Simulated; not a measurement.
# Angle-resolved view of the (110) face of MoSi2 (12-atom slab), part 2 of 2

Wanted: the bands by layer, the work function or ionisation potential, and valence spectra of the (110) face of MoSi2 (12-atom slab).

DFT, PBE, plane-wave PAW, default files, scalar-relativistic.

So far, work function, upper face (eV): step 3 (relaxation) 4.20.

### Step 4. Bands by layer

The main run: bands along the zone's path, each state's share in the top and middle regions, the DOS and the planar potential.

The input, input.yaml:

```yaml
crystal:
  lattice:
    - [4.5352872291, 0.0, 0.0]
    - [-2.2578503814, 3.9220035256, 0.0]
    - [0.0, 0.0, 22.7882250994]
  atoms:
    - { symbol: Mo, position: [1.0, 1.0, 0.6450099879] }
    - { symbol: Si, position: [0.3255074365, 0.6627537183, 0.6495640494] }
    - { symbol: Si, position: [0.6744925635, 0.3372462817, 0.6495640494] }
    - { symbol: Mo, position: [1.0, 0.5, 0.549647168] }
    - { symbol: Si, position: [0.334, 0.167, 0.549647168] }
    - { symbol: Si, position: [0.666, 0.833, 0.549647168] }
    - { symbol: Mo, position: [1.0, 1.0, 0.450352832] }
    - { symbol: Si, position: [0.334, 0.667, 0.450352832] }
    - { symbol: Si, position: [0.666, 0.333, 0.450352832] }
    - { symbol: Mo, position: [1.0, 0.5, 0.3549900121] }
    - { symbol: Si, position: [0.3255074365, 0.1627537183, 0.3504359506] }
    - { symbol: Si, position: [0.6744925635, 0.8372462817, 0.3504359506] }
kpoints:
  mp_grid: { grid: [10, 10, 1] }
scf:
  occupations: { method: fermi_dirac, width: 0.05 }
  n_extra_bands: 11
hamiltonian:
  xc: pbe
  pseudopotentials: { kind: paw }
output:
  forces: true
  write_potential: true
  volumetric_format: []
  dos:
    projected: true
    de: 0.05
    e_range: [-30, 12]
    method: { smearing: { sigma: 0.15, scheme: gaussian } }
  eigenstates:
    kpoints:
      - [0.5, 0.0, 0.0]
      - [0.4375, 0.0, 0.0]
      - [0.375, 0.0, 0.0]
      - [0.3125, 0.0, 0.0]
      - [0.25, 0.0, 0.0]
      - [0.1875, 0.0, 0.0]
      # [... 22 more points ...]
      - [0.07142857, 0.07142857, 0.0]
      - [0.03571429, 0.03571429, 0.0]
    e_range: [-8.0, 4.0]
    unfold:
      supercell_matrix: [[1, 0, 0], [0, 1, 0], [0, 0, 1]]
      layers:
        axis: 3
        edges: [0.178661, 0.424345, 0.573809, 0.573909, 0.825093]
```

Run with:

```bash
dft run input.yaml --threads 8 --pin off --max-ram 24576MiB --backend cpu --events-out ev --progress --plain --runs-dir out
```

Numbers of over 12 decimals in the logs are rounded to 6 here.

The log of the run:

```text
[...]
Crystal: 12 atoms, lattice volume = 405.344 Å³
Basis set: ecut = 420 eV, 7927 PW (Γ), exchange–correlation on 64×64×320 points (8 copies of the dense FFT grid, shifted against one another)
Bands: 55, of which v1, the nominal top of the filled ones, is band 44 counted from 1 (43 counted from 0)
Symmetry: 8 space group operations
[...]
k-points: 31 of 100
[...]
SCF iter   1: F=—  HF=-24911.835802 eV  |F-HF|=—  |Δ(HF+E_count)|=         —  Δρ=6.38e-3  dr2=1.40e0  ethr=1.77e-3  ⟨swp⟩=10.9  Hψ=9944  notcnv=0  defer=17
[...]
SCF iter  10: F=-24911.706059 eV  HF=-24911.706059 eV  |F-HF|=3.93e-9  |Δ(HF+E_count)|=   3.06e-8  Δρ=1.15e-6  dr2=9.37e-9  ethr=1.14e-10  ⟨swp⟩=25.3  Hψ=15824  notcnv=0
SCF 1 converged in 10 iterations: F = -24911.706059 eV  dr2 = 9.37e-9
[...]
SCF converged after 10 iterations
Free energy (F): -24911.706059 eV
[...]
Internal energy: -24911.663186 eV  (E = F + TS)
E sigma→0 (E₀):  -24911.684623 eV
Entropy (-TS):   -0.042873 eV (-3.573 meV/atom)
Fermi energy:    3.779421 eV
[...]
--- Forces (eV/Å), atoms counted from 1 ---
  atom   1  Mo     0.00000000     0.00000000     0.01228298
  atom   2  Si     0.03126896     0.01800117    -0.00274762
  atom   3  Si    -0.03126896    -0.01800117    -0.00274762
  atom   4  Mo     0.00000000     0.00000000    -0.36336075
  atom   5  Si    -0.24244158    -0.13957071     0.32914738
  atom   6  Si     0.24244158     0.13957071     0.32914738
  atom   7  Mo    -0.00000000    -0.00000000     0.36336075
  atom   8  Si    -0.24244158    -0.13957071    -0.32914738
  atom   9  Si     0.24244158     0.13957071    -0.32914738
  atom  10  Mo    -0.00000000    -0.00000000    -0.01228298
  atom  11  Si     0.03126896     0.01800117     0.00274762
  atom  12  Si    -0.03126896    -0.01800117     0.00274762
  max |Σ_I F_I| component: 1.39e-17 eV/Å
--- Band table (eV; the first three rows and the last of 31) ---
  k-point 0: bands = [... 40 lower, 2.9285, 4.0144, 4.1598, 4.2044, 4.2672, 4.3016, 4.4846, 4.5300, ... 7 higher]
  k-point 1: bands = [... 40 lower, 2.9762, 3.7881, 3.9430, 4.0502, 4.1123, 4.1658, 4.3115, 4.3783, ... 7 higher]
  k-point 2: bands = [... 40 lower, 2.8831, 3.1477, 3.6307, 3.7483, 3.8451, 3.9407, 4.1580, 4.4508, ... 7 higher]
  k-point 30: bands = [... 40 lower, 3.2158, 3.2404, 3.2919, 3.5420, 3.6031, 4.0369, 4.5828, 4.9959, ... 7 higher]
```

Wall time 27 s (8 threads of Arm Neoverse N1, shared host); peak memory 1.7 GiB; 3.4 min of CPU time.

This step gave:

- free energy: -24911.7061 eV
- energy at zero smearing: -24911.6846 eV
- smearing term TS: 0.04287 eV
- Fermi energy: 3.779 eV
- share of occupied states in no projected shell: 0.0155 of the occupied states in the window
- DOS at the Fermi level: 5.216 states/eV/cell
- work function, upper face: 4.190 eV
- work function, lower face: 4.190 eV

A(k,E), total over k along the path and E. Zero: Fermi level.

Ten even steps from '0' (0.12 eV⁻¹) to '9' (7.19 eV⁻¹), each cell a mean:
```
522553135445666555655531255456
565321003345565344564210023355
454210000244332222521100002343
345210100231112334343001001311
344435753323333443223357533233
321489898431001122333898985310
655652125522222333457621246222
677532223343233434455322233443
554212222565345556642222224754
779765566878998999888655668779
777997777766778876578977778667
335876566565454566766655665654
223343334446764322345643344467
344244353455554100211243443555
431135544444344222123455544443
333223542245642322232135422356
332224644321022111333346443210
012124542000002333310145520000
000255323100000242000243232000
112231111220001111001420212210
001310011112221000123200021122
002200001112111000143000011021
```
Columns: k along the path (Å⁻¹) from 0 to 3.79 (not evenly spaced); rows upwards: E (eV) from -7.7 to 2.86.

A(k,E), top over k along the path and E. Zero: Fermi level.

Values in eV⁻¹, 12 rows by 16 columns, each cell a mean:
```
1.24 0.92 0.56 0.21 0.69 0.87 1.37 1.41 1.16 1.25 1.14 0.65 0.22 0.58 0.83 1.29
1.04 0.82 0.23 0.18 0.23 0.80 0.67 0.59 0.61 0.86 0.79 0.26 0.18 0.19 0.68 0.75
0.69 1.04 1.43 2.22 1.25 0.92 0.84 0.85 1.01 0.89 0.87 1.21 2.23 1.47 0.95 0.85
1.29 1.61 1.78 0.84 1.76 1.06 0.57 0.50 0.74 0.89 1.59 1.94 0.83 1.60 1.29 0.57
1.42 1.26 0.63 0.69 0.87 1.44 1.03 1.17 1.28 1.42 1.15 0.73 0.69 0.78 1.36 1.16
1.88 1.72 1.63 1.41 1.54 1.37 1.70 1.82 1.83 1.64 1.65 1.67 1.41 1.49 1.44 1.60
0.73 1.16 1.22 0.92 1.17 1.22 1.39 1.15 0.88 0.95 1.21 1.27 0.92 1.14 1.16 1.38
0.79 0.63 0.92 1.28 1.01 1.13 1.01 1.04 0.42 0.44 0.51 0.80 1.29 1.06 1.10 1.04
0.79 0.72 0.68 1.14 0.80 0.82 0.98 0.78 0.71 0.65 0.82 0.65 1.13 0.88 0.81 0.95
0.27 0.29 0.79 1.07 0.65 0.17 0.10 0.30 0.64 0.68 0.39 0.65 1.07 0.81 0.20 0.10
0.34 0.46 0.73 0.28 0.53 0.41 0.11 0.18 0.46 0.31 0.22 0.73 0.28 0.47 0.48 0.15
0.13 0.58 0.13 0.05 0.29 0.38 0.50 0.36 0.05 0.17 0.80 0.28 0.05 0.22 0.36 0.50
```
Columns: k along the path (Å⁻¹) from 0 to 3.79 (not evenly spaced); rows upwards: E (eV) from -7.7 to 2.86.

A(k,E), middle over k along the path and E. Zero: Fermi level.

Ten even steps from '0' (0.05 eV⁻¹) to '9' (3.40 eV⁻¹), each cell a mean:
```
312553146545555433445631365455
444431013434555333355210034335
334310001233222222411200002333
344210000110001223332000000110
243222211101111121111122211011
321123332110000112111233321100
531110011111222233321100011112
442111111123222222232111111232
343111211342222334432112112532
579755556865555677777555568755
457987667767889876568876677678
333876655444444678766556655444
113332225434443211345632245344
344233243343333000111232343433
531123332233333111112233322333
222113321245641111121123311356
321112534321022111233325333210
112213541000001323310135420000
000246433100000242000144332000
111132121120001111000331211210
000320011012321000112300120112
001200002002111000034000011011
```
Columns: k along the path (Å⁻¹) from 0 to 3.79 (not evenly spaced); rows upwards: E (eV) from -7.7 to 2.86.

Peaks of A(k,E) at the labelled points: for each region the eleven nearest the zero at most, each over 6 % of that point's highest, and the highest may be left out; weight and spread sum the levels within three half widths or 0.3 eV, so near peaks share levels. Peaks of the spectral function, the first 40 of 150 rows:

```tsv
point	weight on	E (eV)	A (1/eV)	weight near the peak	rms spread of levels (eV)
(½,0)	total	-2.64	3.107	1	0
(½,0)	total	-2	9.184	6	0.15
(½,0)	total	-1.2	4.445	3	0.231
(½,0)	total	-0.52	7.453	5	0.161
(½,0)	total	-0.24	5.836	5	0.161
(½,0)	total	0.24	3.179	2	0.217
(½,0)	total	0.8	2.984	2	0.207
(½,0)	total	1.22	3.24	3	0.304
(½,0)	total	1.58	3.761	3	0.22
(½,0)	total	1.72	3.723	2	0.102
(½,0)	total	2.46	4.915	4	0.242
(½,0)	top	-2.62	0.674	0.154	0
(½,0)	top	-2	3.352	2.05	0.136
(½,0)	top	-1.14	1.556	0.723	0.081
(½,0)	top	-0.54	2.489	1.546	0.161
(½,0)	top	-0.24	1.601	1.546	0.161
(½,0)	top	0.24	0.745	0.506	0.212
(½,0)	top	0.8	0.918	0.599	0.206
(½,0)	top	1.22	0.945	0.9	0.309
(½,0)	top	1.72	1.219	0.651	0.102
(½,0)	top	2.5	1.683	1.23	0.225
(½,0)	middle	-2	2.507	1.922	0.17
(½,0)	middle	-1.78	2.323	1.922	0.17
(½,0)	middle	-1.24	1.402	1.081	0.234
(½,0)	middle	-0.5	2.563	1.929	0.154
(½,0)	middle	-0.22	2.67	1.929	0.154
(½,0)	middle	0.26	1.708	1	0.212
(½,0)	middle	0.8	1.157	0.81	0.206
(½,0)	middle	1.22	1.363	1.21	0.296
(½,0)	middle	1.56	1.433	1.145	0.218
(½,0)	middle	2.2	1.587	1.387	0.269
(½,0)	middle	2.42	1.679	1.558	0.267
Γ	total	-4.7	5.553	3	0.129
Γ	total	-3.96	6.676	3	0.033
Γ	total	-3.34	3.033	1	0
Γ	total	-2.64	4.565	3	0.161
Γ	total	-2.16	6.055	5	0.231
Γ	total	-1.82	5.499	5	0.27
Γ	total	-1.46	3.329	3	0.177
Γ	total	-0.86	2.704	1	0
```

The DOS has structure finer than the step of the table below, so its rows give means over 1 eV, whole bins alone (the curve runs from -14.6 to 2.58 eV). Peaks (eV: height): total -8.7: 4.49, -1.7: 15.2, -0.5: 8.15, 2.4: 9.62; Mo 4d -1.7: 8.12, -0.5: 5.80, 2.4: 5.38; Si 3p -8.1: 1.21, -5.1: 3.75, -1.8: 6.03, 2.4: 2.61; Si 3s -11.0: 1.20, -8.7: 2.32, -8.1: 2.01, -7.1: 1.10; Mo 5s -12.4: 0.304, -11.5: 0.422, -10.9: 0.313, 0.8: 0.332.

* holds the states left over by the projection beside any projected weight of its own. The DOS by E, zero at the Fermi level; means over each step; values in states/eV/cell:

```tsv
E (eV)	total	Mo 4d	Si 3p	Si 3s	Mo 5s	Mo 5p*
-14	0	0	0	0	0	0
-13	0.190	0.00141	0.0158	0.0952	0.0763	8.6e-4
-12	0.910	0.0148	0.160	0.469	0.256	0.0104
-11	1.71	0.0670	0.441	0.906	0.262	0.0311
-10	2.27	0.201	0.654	1.19	0.176	0.0443
-9	3.45	0.595	0.893	1.77	0.135	0.0595
-8	3.46	0.696	1.06	1.56	0.0946	0.0587
-7	2.47	0.622	0.796	0.972	0.0423	0.0330
-6	2.25	0.589	1.08	0.466	0.0845	0.0274
-5	4.71	1.19	2.91	0.375	0.155	0.0783
-4	4.72	1.47	2.55	0.464	0.144	0.101
-3	7.29	3.65	2.73	0.536	0.187	0.180
-2	12.7	6.99	4.81	0.464	0.114	0.355
-1	6.47	4.26	1.79	0.182	0.0487	0.196
0	6.19	3.81	1.65	0.326	0.166	0.238
1	4.44	2.16	1.26	0.646	0.165	0.207
2	6.06	3.19	1.75	0.756	0.0863	0.269
```

Sums over each group's atoms; a table of it gives point samples, which can step over narrow peaks. The DOS of the group by E, zero at the Fermi level; 7 of 16 lines; values in states/eV:

```tsv
E (eV)	layer 1: Mo 4d	other layers: Mo 4d	layer 2: Mo 4d	layer 3: Mo 4d	layer 1: Si 3p	other layers: Si 3p	layer 2: Si 3p
-14	0	0	0	0	0	0	0
-13	1.3e-5	1.3e-5	7.8e-5	7.8e-5	5.2e-4	5.2e-4	2.8e-4
-12	0.00203	0.00203	0.00344	0.00344	0.0270	0.0270	0.0481
-11	0.0155	0.0155	0.0240	0.0240	0.0918	0.0918	0.185
-10	0.0491	0.0491	0.0597	0.0597	0.120	0.120	0.231
-9	0.104	0.104	0.203	0.203	0.174	0.174	0.262
-8	0.157	0.157	0.215	0.215	0.275	0.275	0.295
-7	0.158	0.158	0.165	0.165	0.188	0.188	0.227
-6	0.142	0.142	0.205	0.205	0.210	0.210	0.321
-5	0.260	0.260	0.359	0.359	0.622	0.622	0.914
-4	0.394	0.394	0.334	0.334	0.774	0.774	0.484
-3	0.642	0.642	1.09	1.09	0.670	0.670	0.697
-2	1.56	1.56	2.12	2.12	1.12	1.12	1.55
-1	1.37	1.37	0.633	0.633	0.460	0.460	0.332
0	1.12	1.12	0.454	0.454	0.659	0.659	0.0977
1	0.393	0.393	0.338	0.338	0.312	0.312	0.155
2	0.472	0.472	0.789	0.789	0.360	0.360	0.319
```

This run's widths, added to any smearing of the DOS itself: Gaussian 0.2 eV, Lorentzian 0.2 eV plus 0.08 an eV of depth. The intensity by binding energy, zero at the Fermi level; values in % of the maximum within 13 eV:

```tsv
binding energy (eV)	21.2 eV	40.8 eV	60 eV	1486.7 eV	5414.7 eV
-1.0	2.78	2.92	2.91	2.87	3.19
-0.5	5.56	5.88	5.66	5.53	5.84
0.0	34.3	36.9	34.2	32.8	32.8
0.5	74.1	79.6	71.5	69.5	65.5
1.0	63.8	68.1	62.6	61.0	59.0
1.5	84.2	87.0	85.1	82.6	81.4
2.0	96.7	94.3	94.8	97.3	97.8
2.5	77.5	73.3	74.0	79.4	83.1
3.0	52.0	50.3	54.3	56.4	66.3
3.5	32.2	32.6	39.4	37.6	49.2
4.0	25.4	27.2	36.0	31.0	42.6
4.5	22.0	24.1	33.6	27.5	38.8
5.0	19.2	20.7	29.9	24.8	35.6
5.5	15.1	16.3	24.0	20.9	32.7
6.0	11.8	13.0	19.1	18.4	32.9
6.5	11.0	12.7	19.0	19.8	39.5
7.0	11.0	13.0	19.9	21.4	44.8
7.5	10.8	13.0	20.7	22.9	50.2
8.0	11.2	13.9	23.4	26.4	60.7
8.5	10.8	13.5	23.5	27.4	65.2
9.0	9.14	11.8	21.3	25.3	62.6
9.5	6.50	8.97	17.4	20.5	53.2
10.0	4.81	7.08	14.6	17.4	47.0
10.5	3.43	5.41	11.7	14.4	40.9
11.0	2.31	4.21	9.56	12.3	36.6
11.5	-	3.17	7.37	9.91	30.7
12.0	-	2.22	5.16	7.28	23.2
12.5	-	1.55	3.53	5.13	16.6
13.0	-	1.04	2.26	3.20	10.1
13.5	-	0.729	1.48	1.99	5.94
14.0	-	0.557	1.07	1.38	3.93
14.5	-	0.452	0.835	1.05	2.87
```

Maxima picked by a test of local sharpness, so broad peaks and shoulders can be missing; peaks within 0.45 eV of a curve's cut are left out. Valence peaks, by row:

```tsv
photon energy (eV)	binding energy (eV)	height (% of the maximum within 13 eV)	main shell	its share (%)
21.2	1.8	100	Mo 4d	96.72
21.2	0.5	74.56	Mo 4d	98.19
40.8	1.75	100	Mo 4d	93.44
40.8	0.5	80.02	Mo 4d	96.27
60	8.25	23.71	Si 3s	50.7
60	1.8	100	Mo 4d	71.54
60	0.5	71.86	Mo 4d	82.14
1487	8.55	27.41	Si 3s	63.68
1487	1.85	100	Mo 4d	87.61
1487	0.5	69.82	Mo 4d	92.79
5415	8.65	65.67	Si 3s	82.51
5415	1.85	100	Mo 4d	74.04
5415	0.5	65.76	Mo 4d	82.76
```

The planar mean, electrostatic potential oscillates, so the rows of the table below give means over windows of 1 Å about each position, cut where the curve ends. Its maxima inside the range that stand out by 2 % of the span (Å: eV): 9.1: -1.51, 11.4: -1.35, 13.7: -1.51. Its minima: 8.0: -21.4, 10.3: -21.9, 12.5: -21.9, 14.8: -21.4.

From the Fermi level. The planar mean, electrostatic potential by z; means over each step:

z (Å), planar mean, electrostatic potential (eV) and a bar from the least value:
```
        0        4.2 ##############################
        1        4.2 ##############################
        2        4.2 ##############################
        3        4.2 ##############################
        4        4.2 ##############################
        5        4.2 ##############################
        6        3.7 #############################
        7       -1.9 ######################
        8      -18.1 
        9       -4.8 ##################
       10      -16.5 ##
       11       -7.9 ##############
       12      -11.9 ########
       13      -12.9 #######
       14       -7.5 ##############
       15      -16.6 ##
       16        0.6 #########################
       17        3.9 ##############################
       18        4.2 ##############################
       19        4.2 ##############################
       20        4.2 ##############################
       21        4.2 ##############################
       22        4.2 ##############################
```

Shapes are the site's partial DOS without matrix elements, which overweights lines from ligand s bands. Table of intensity by emission energy less the core level's binding energy, zero at the Fermi level; read off at these points; values in % of the unpolarised maximum:

```tsv
emission energy less the core level's binding energy (eV)	Mo L-beta2	Si K-beta	Si K-beta, E along x	Si K-beta, E along y	Si K-beta, E along z	Si L2,3
-14.0	2.06	1.70	1.76	1.75	1.59	4.50
-13.0	2.74	3.09	3.14	3.15	2.98	12.4
-12.0	3.90	6.42	6.48	6.61	6.17	30.6
-11.0	5.88	11.6	11.5	12.2	11.0	52.3
-10.0	9.06	16.8	16.5	18.0	15.9	71.3
-9.0	13.3	22.2	25.1	23.4	17.9	95.8
-8.0	17.0	25.4	33.0	26.8	16.6	90.9
-7.0	20.1	26.2	34.1	28.6	15.9	63.7
-6.0	25.3	38.2	45.9	42.2	26.6	38.0
-5.0	34.8	62.8	66.9	65.2	56.4	27.9
-4.0	50.4	66.3	62.9	63.6	72.4	32.3
-3.0	77.8	75.3	69.9	74.4	81.5	34.3
-2.0	99.6	99.8	93.4	96.7	109	30.1
-1.8	99.9	97.6	91.0	93.7	108	28.7
-1.0	88.5	59.4	55.7	56.5	65.6	15.1
0.0	56.1	26.8	26.3	25.7	26.0	7.31
1.0	24.9	5.91	5.74	5.71	5.94	0.989
```

Window up to 2.6 eV. Shell moments, by row:

```tsv
element	shell	occupied states an atom	centre of occupied part (eV)	rms width of occupied part (eV)	centre up to the window's top (eV)	rms width up to the window's top (eV)
Mo	5s	0.4572	-7.476	3.854	-5.995	4.772
Mo	5p*	0.3235	-3.522	2.995	-1.832	3.422
Mo	4d	5.656	-2.768	2.268	-1.695	2.721
Si	3s	1.192	-7.665	2.915	-6.198	4.304
Si	3p	2.588	-4.172	2.776	-3.213	3.311
```

Recipe: projected DOS times atomic cross section and asymmetry factor (linear light, 0° from the polarisation), occupied states only, Fermi edge at 300 K, a Lorentzian width of 0.2 eV growing by 0.08 eV per eV of binding energy, and a resolution of 0.2 eV. Each atom is damped by exp[−depth/(λ cos θ)], θ = 60° from the normal, λ from the universal curve. Curves are cut 10 eV under the photon energy, above any shell that the free atom's threshold puts out of reach, or at the lower edge of the window: 11.2 eV at 21.2 eV, 14.7 eV at 40.8 eV, 14.7 eV at 60 eV, 14.7 eV at 1486.7 eV and 14.7 eV at 5414.7 eV. A star in tables and legends marks shells that hold the states left over by the projection (1.6 % of the filled ones), a stand-in for orbitals that the files don't project on. Matrix elements of the solid and inelastic losses aren't modelled, nor non-dipole terms, which matter above 3 keV.

Share of each shell in the spectrum's area (%), by photon energy:

```tsv
shell	21.2 eV	40.8 eV	60 eV	1486.7 eV	5414.7 eV
Mo 5s	0.1	0.2	0.5	1.9	8.1
Mo 4d	94.3	86.4	56.6	67.5	38.1
Si 3s	2.1	7.0	17.1	24.4	50.3
Si 3p	3.3	6.4	25.7	5.8	2.6
```

Cross sections used, in Mb an electron:

```tsv
shell	21.2 eV	40.8 eV	60 eV	1486.7 eV	5414.7 eV
Mo 5s	0.022	0.027	0.023	2.2e-4	1.8e-5
Mo 4d	5.0	1.6	0.24	8.4e-4	1.1e-5
Si 3s	0.13	0.19	0.15	5.3e-4	2.1e-5
Si 3p	0.15	0.14	0.13	8.8e-5	1.1e-6
```

Regions along c: top from 13.1 to 18.8 Å, middle from 9.7 to 13.1 Å.

States with weight above 0.08 nearest the zero at (½,0) of the zone, within the window kept, -8.0 to 2.9 eV (levels that the program groups as degenerate share a row):

```tsv
E (eV)	weight, total	weight, top	weight, middle
-1.26	1.00	0.34	0.33
-1.09	1.00	0.39	0.23
-0.56	1.00	0.38	0.24
-0.54	1.00	0.43	0.13
-0.49	1.00	0.22	0.57
-0.24	1.00	0.21	0.59
-0.18	1.00	0.31	0.39
0.26	1.00	0.20	0.61
0.80	1.00	0.32	0.37
1.22	1.00	0.28	0.44
```

States with weight above 0.08 nearest the zero at Γ of the zone, within the window kept, -8.0 to 2.9 eV (levels that the program groups as degenerate share a row):

```tsv
E (eV)	weight, total	weight, top	weight, middle
-1.78	1.00	0.30	0.40
-1.44	1.00	0.23	0.54
-0.85	1.00	0.40	0.20
0.23	1.00	0.36	0.28
0.38	1.00	0.47	0.06
0.42	1.00	0.30	0.40
0.49	1.00	0.46	0.09
0.52	1.00	0.47	0.07
0.70	1.00	0.37	0.26
0.75	1.00	0.48	0.05
```

States with weight above 0.08 nearest the zero at (0,½) of the zone, within the window kept, -8.0 to 2.9 eV (levels that the program groups as degenerate share a row):

```tsv
E (eV)	weight, total	weight, top	weight, middle
-2.89	2.00	0.59	0.84
-2.23	2.00	0.22	1.56
-1.89	2.00	0.61	0.79
-1.69	2.00	0.91	0.17
-1.44	2.00	0.74	0.53
-0.47	2.00	0.54	0.92
0.84	2.00	0.84	0.32
1.92	2.00	0.56	0.89
2.42	2.00	0.58	0.84
2.55	2.00	0.56	0.89
```

States with weight above 0.08 nearest the zero at (½,½) of the zone, within the window kept, -8.0 to 2.9 eV (levels that the program groups as degenerate share a row):

```tsv
E (eV)	weight, total	weight, top	weight, middle
-2.89	2.00	0.59	0.84
-2.23	2.00	0.22	1.56
-1.89	2.00	0.61	0.79
-1.69	2.00	0.91	0.17
-1.44	2.00	0.74	0.53
-0.47	2.00	0.54	0.92
0.84	2.00	0.84	0.32
1.92	2.00	0.56	0.89
2.42	2.00	0.58	0.84
2.55	2.00	0.56	0.89
```

The largest force component on a free atom is 0.031 eV/Å, a little over the usual target of 0.03 eV/Å. At the Fermi level the DOS is 5.22 states/eV a cell, and on the broadened curves Mo 4d holds 60 % of the total there.

### Step 5. Summary of results

```
work function                                                                 : 4.19 eV
states held at the top                                                        : 0.38 eV at Γ (47 % on each face); 0.75 eV at Γ (48 % on each face)
Mo 4d centre of the filled part above −10 eV, from the plotted curve, layer 1 : -2.46 eV
Mo 4d centre of the filled part above −10 eV, from the plotted curve, layer 3 : -3.03 eV
```

In words: The Fermi level of the (110) face of MoSi2 (12-atom slab) lies 4.19 eV below the vacuum. 2 levels of weight over 0.3 between −3.0 and 2.9 eV at the labelled points keep to the outer layers (over 36 % in the top region, under 6 % in the middle), as surface states do (in so thin a slab a quantum-well level with a node in the middle can look the same); of these the nearest to the zero is at 0.38 eV (Γ), an empty state that only inverse or two-photon photoemission would see. At 21.2 eV the valence spectrum has its highest listed peaks within 10.8 eV at 0.5 eV (Mo 4d) and 1.8 eV (Mo 4d). At 1486.7 eV the valence spectrum has its highest listed peaks within 13 eV at 0.5 eV (Mo 4d), 1.9 eV (Mo 4d) and 8.6 eV (Si 3s). The shell named is the one with most of the intensity, cross sections included, not always the one with most states there. In the main run, from 1486.7 eV towards hard X-rays the Si 3s share grows by 26 points, as its cross section falls more slowly with photon energy than those of the shells it gains on. The slab's own atoms span 6.8 Å, so bulk bands appear as a few quantum-well levels, and states of the two faces can mix.

[Logs are printed without paths, hosts, clocks, repeated set-up lines and the standing remarks that a program may print on its own settings, such as how far it seeks lower states.]

[Hosts, paths, dates, database ids (printed as entryN), source tags and the programs' standing remarks are cut or masked in the printed files.]

[Maps of the electrostatic potential energy from the program leave out the sawtooth potential of an applied field or a dipole correction, so their vacuum need not be flat; work functions include it.]
